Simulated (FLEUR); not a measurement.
# MnH2O2 (Pyrochroite): parallel and opposed starts, part 4 of 4

Wanted: the moments of MnH2O2 (Pyrochroite) and the energy of each order that was tried.

FLEUR MaX-R8.1; PBE with U = 4 eV on Mn d; all-electron FLAPW, Dirac cores, scalar-relativistic bands.

So far, largest spin moment in the muffin-tin sphere (μB): step 2 (start 1: ferro +) 4.74; step 3 (order 2, typed as antiferro q=(0,1/2,1/2) +-) 4.72; step 4 (start 3: antiferro q=(0,0,1/2) +-) 4.74; step 5 (order 4, typed as antiferro q=(0,1/2,0) +-) 4.71.

### Step 6. Order 5, typed as no spin polarisation

A spinless run shows what the cell costs with no moments; under a U that can hold a penalty on part-filled orbitals beside the lost exchange.

The k list default-1 (kpts.xml, not shown) is a Γ-centred 8×8×8 mesh.

The input, inp.xml:

```
<?xml version="1.0" encoding="UTF-8" standalone="no"?>
<fleurInput fleurInputVersion="0.39">
   <comment>
      MnH2O2
   </comment>
   <calculationSetup>
      <cutoffs Kmax="4.4" Gmax="13.2" GmaxXC="13.2" numbands="0"/>
      <scfLoop itmax="120" minDistance="0.0001" maxIterBroyd="15" imix="Anderson" alpha="0.05" precondParam="0.0" spinf="2.0" sdNocoIR="T"/>
      <coreElectrons ctail="T" frcor="F" kcrel="0" coretail_lmax="0"/>
      <xcFunctional name="pbe" relativisticCorrections="F"/>
      <magnetism jspins="1"/>
      <soc l_soc="F" theta="0.0" phi="0.0" spav="F"/>
      <expertModes spex="0" secvar="F"/>
      <geometryOptimization l_f="F" forcealpha="1.0" forcemix="BFGS" epsdisp="0.00001" epsforce="0.00001"/>
      <ldaU l_linMix="F" mixParam="0.05" spinf="1.0"/>
   </calculationSetup>
   <cell>
      <bzIntegration valenceElectrons="29.0" mode="hist" fermiSmearingEnergy="0.00183747">
         <kPointListSelection listName="default-1"/>
         <xi:include xmlns:xi="http://www.w3.org/2001/XInclude" href="kpts.xml"> </xi:include>
      </bzIntegration>
      <xi:include xmlns:xi="http://www.w3.org/2001/XInclude" href="sym.xml"> </xi:include>
      <bulkLattice scale="1.0">
         <bravaisMatrix>
            <row-1>    6.1416099049499993     0.0000000000000000     0.0000000000000000</row-1>
            <row-2>   -3.0708049524749996     5.3187901978219170     0.0000000000000000</row-2>
            <row-3>    0.0000000000000000     0.0000000000000000     8.4659730382080003</row-3>
         </bravaisMatrix>
      </bulkLattice>
   </cell>
   <atomSpecies>
      <species name="Manganese (Mn)" element="Mn" atomicNumber="25">
         <mtSphere radius="2.8" gridPoints="925" logIncrement="0.013"/>
         <atomicCutoffs lmax="10" lnonsphr="8"/>
         <electronConfig flipSpins="F">
            <coreConfig>(1s1/2) (2s1/2) (2p1/2) (2p3/2)</coreConfig>
            <valenceConfig>(3s1/2) (3p1/2) (3p3/2) (4s1/2) (3d3/2) (3d5/2)</valenceConfig>
            <stateOccupation state="(3d3/2)" spinUp="1.000000" spinDown="1.000000"/>
            <stateOccupation state="(3d5/2)" spinUp="1.500000" spinDown="1.500000"/>
         </electronConfig>
         <energyParameters s="4" p="4" d="3" f="4"/>
         <ldaU l="2" U="4.0" J="0.0" l_amf="F"/>
         <lo type="SCLO" l="0" n="3" eDeriv="0"/>
         <lo type="SCLO" l="1" n="3" eDeriv="0"/>
      </species>
      <species name="Hydrogen (H)" element="H" atomicNumber="1">
         <mtSphere radius="0.79" gridPoints="263" logIncrement="0.03"/>
         <atomicCutoffs lmax="6" lnonsphr="4"/>
         <electronConfig flipSpins="F">
            <coreConfig></coreConfig>
            <valenceConfig>(1s1/2)</valenceConfig>
            <stateOccupation state="(1s1/2)" spinUp="0.500000" spinDown="0.500000"/>
         </electronConfig>
         <energyParameters s="1" p="2" d="3" f="4"/>
      </species>
      <species name="Oxygen (O)" element="O" atomicNumber="8">
         <mtSphere radius="1.03" gridPoints="341" logIncrement="0.03"/>
         <atomicCutoffs lmax="6" lnonsphr="4"/>
         <electronConfig flipSpins="F">
            <coreConfig>(1s1/2)</coreConfig>
            <valenceConfig>(2s1/2) (2p1/2) (2p3/2)</valenceConfig>
            <stateOccupation state="(2p1/2)" spinUp="0.666667" spinDown="0.666667"/>
            <stateOccupation state="(2p3/2)" spinUp="1.333333" spinDown="1.333333"/>
         </electronConfig>
         <energyParameters s="2" p="2" d="3" f="4"/>
      </species>
   </atomSpecies>
   <atomGroups>
      <atomGroup species="Manganese (Mn)">
         <relPos label="                   1">.0000000000 .0000000000 .0000000000</relPos>
         <force calculate="T" relaxXYZ="TTT"/>
      </atomGroup>
      <atomGroup species="Hydrogen (H)">
         <relPos label="                   2">1.000/3.000 -1.000/3.000 .4460000000</relPos>
         <relPos label="                   3">-1.000/3.000 1.000/3.000 -.4460000000</relPos>
         <force calculate="T" relaxXYZ="TTT"/>
      </atomGroup>
      <atomGroup species="Oxygen (O)">
         <relPos label="                   4">1.000/3.000 -1.000/3.000 .2260000000</relPos>
         <relPos label="                   5">-1.000/3.000 1.000/3.000 -.2260000000</relPos>
         <force calculate="T" relaxXYZ="TTT"/>
      </atomGroup>
   </atomGroups>
   <output dos="F" band="F" slice="F">
      <bandDOS minEnergy="-.5*Htr" maxEnergy="0.5*Htr" sigma="0.015" storeEVData="T"/>
      <plotting iplot="0" polar="F">
         <plot TwoD="T" vec1="  1.0  0.0  0.0" vec2="  0.0  1.0  0.0" vec3="  0.0  0.0  1.0" zero="  0.0  0.0  0.0" file="plot"/>
      </plotting>
      <moessbauerParams electricFieldGradient="F" isomerShift="F" coreHyperfine="F" valenceHyperfine="F"/>
   </output>
</fleurInput>
```

The input, crystal.txt:

```
MnH2O2
&input film=F cartesian=F /
3.25000000000  0.00000000000  0.00000000000
-1.62500000000  2.81458256230  0.00000000000
0.00000000000  0.00000000000  4.48000000000
1.8897261246
1.0 1.0 1.0

5
25 0.00000000000  0.00000000000  0.00000000000
1 0.33333333333  0.66666666667  0.44600000000
1 0.66666666667  0.33333333333  0.55400000000
8 0.33333333333  0.66666666667  0.22600000000
8 0.66666666667  0.33333333333  0.77400000000

&kpt div1=8 div2=8 div3=8 gamma=T /
```

Started as:

```bash
$ OMP_NUM_THREADS=1 inpgen -f crystal.txt > inpgen.log  # inp.xml is then edited as shown
$ OMP_NUM_THREADS=1 mpirun -n 4 fleur_MPI > fleur.log
```

Output:

```text
[banner, memory and clock lines left out]
Welcome to FLEUR        (www.flapw.de)
      MaX-Release 8.1          (www.max-centre.eu)

 ========== k-point set info ==========
 Selected k-point list: default-1
 k-point list type: mesh
 0 x 0 x 0
 Number of k points: 68

 [... set-up left out ...]
 no density matrix found ... skipping LDA+U
Nuclear radius smaller than smallest radial mesh point for atom type 2 -- skipping its core isomer shift
 Reset of history
 Iteration:     1   Distance:      37.47442248 me/bohr^3
[...]
<sumOfEigenvalues value="     -695.3428721698">
               <coreElectrons value="-717.2654380154"/>
               <valenceElectrons value="21.9225658457"/>
            </sumOfEigenvalues>
         [... left out ...]
            <freeEnergy value="-1309.9241655461"/>
            <extrapolationTo0K value="-1309.9230392315"/>
         </totalEnergy>
         [... left out ...]
         <ldaUDensityMatrixConvergence>
            <distance spin="1" distance="0.000001"/>
         </ldaUDensityMatrixConvergence>
         <densityConvergence units="me/bohr^3">
            <chargeDensity spin="1" distance="0.0000218999"/>
         </densityConvergence>
      </iteration>
```

The job ended after 43 s (4 MPI ranks of Intel Xeon Platinum 8488C (Sapphire Rapids), shared host; peak memory 0.27 GiB; 2.8 min of CPU time).

Read from the output:

```yaml
free_energy: -35644.8524 eV
program_s_band_gap_on_this_mesh_in_a_metal_only_a_level_spacing: 2.46e-4 eV
final_state: non-magnetic (no spin polarisation)
```

It lies 4265 meV a seeded atom over the first start.

### Step 7. Ranking

Free energies are divided by the number of seeded atoms, so that cells of unlike size compare. Wavevectors q in the names are fractions of the primitive cell's reciprocal vectors.

Orders:

| start | final state | typed order kept | energy over the lowest (meV a seeded atom) | largest sphere moment (μB) | net moment (μB a primitive cell) | mesh matched | CPU time (s) |
| --- | --- | --- | --- | --- | --- | --- | --- |
| ferro + | ferromagnetic | yes | 11.59 | 4.743 | 5 | yes | 129.7 |
| antiferro q=(0,1/2,1/2) +- | antiferromagnetic | yes | 0.6837 | 4.716 | 0 | yes | 1368 |
| antiferro q=(0,0,1/2) +- | antiferromagnetic | yes | 9.149 | 4.741 | 0 | yes | 368.9 |
| antiferro q=(0,1/2,0) +- | antiferromagnetic | yes | 0 | 4.715 | 0 | yes | 1290 |
| no spin polarisation | non-magnetic | - | 4277 | 0 | 0 | yes | 169.2 |

### Step 8. Summary of results

```json
{
  "lowest state found": "antiferromagnetic (typed antiferro q=(0,1/2,0) +-)",
  "largest site spin moment": "4.71 μB",
  "next finished state": "antiferromagnetic, 0.684 meV a seeded atom higher",
  "spinless run over the lowest (under a U no clean measure of the moments)": "4277 meV a seeded atom"
}
```

What this shows: The lowest state found is antiferromagnetic, reached from the start antiferro q=(0,1/2,0) +-, with moments up to 4.71 μB. The two lowest states lie so close that the mesh, the functional or spin–orbit coupling could swap them. Under a U a spinless run can be left with part-filled orbitals, which the U penalises, or fall into a low-spin state, so its energy is no clean measure of what the moments gain. This is the lowest of 5 finished starts, no proof of the ground state.

[Logs and program files are shortened in this print: banners, set-up blocks, solver, clock and traceback lines can be left out without a mark of their own.]

[Logs are printed without paths, hosts, clocks, repeated set-up lines and the standing remarks that a program may print on its own settings, such as how far it seeks lower states.]

[Hosts, paths, dates, database ids (printed as entryN), source tags and the programs' standing remarks are cut or masked in the printed files.]

[Where a cell is said to come from a database of computed structures, the database is the Materials Project.]
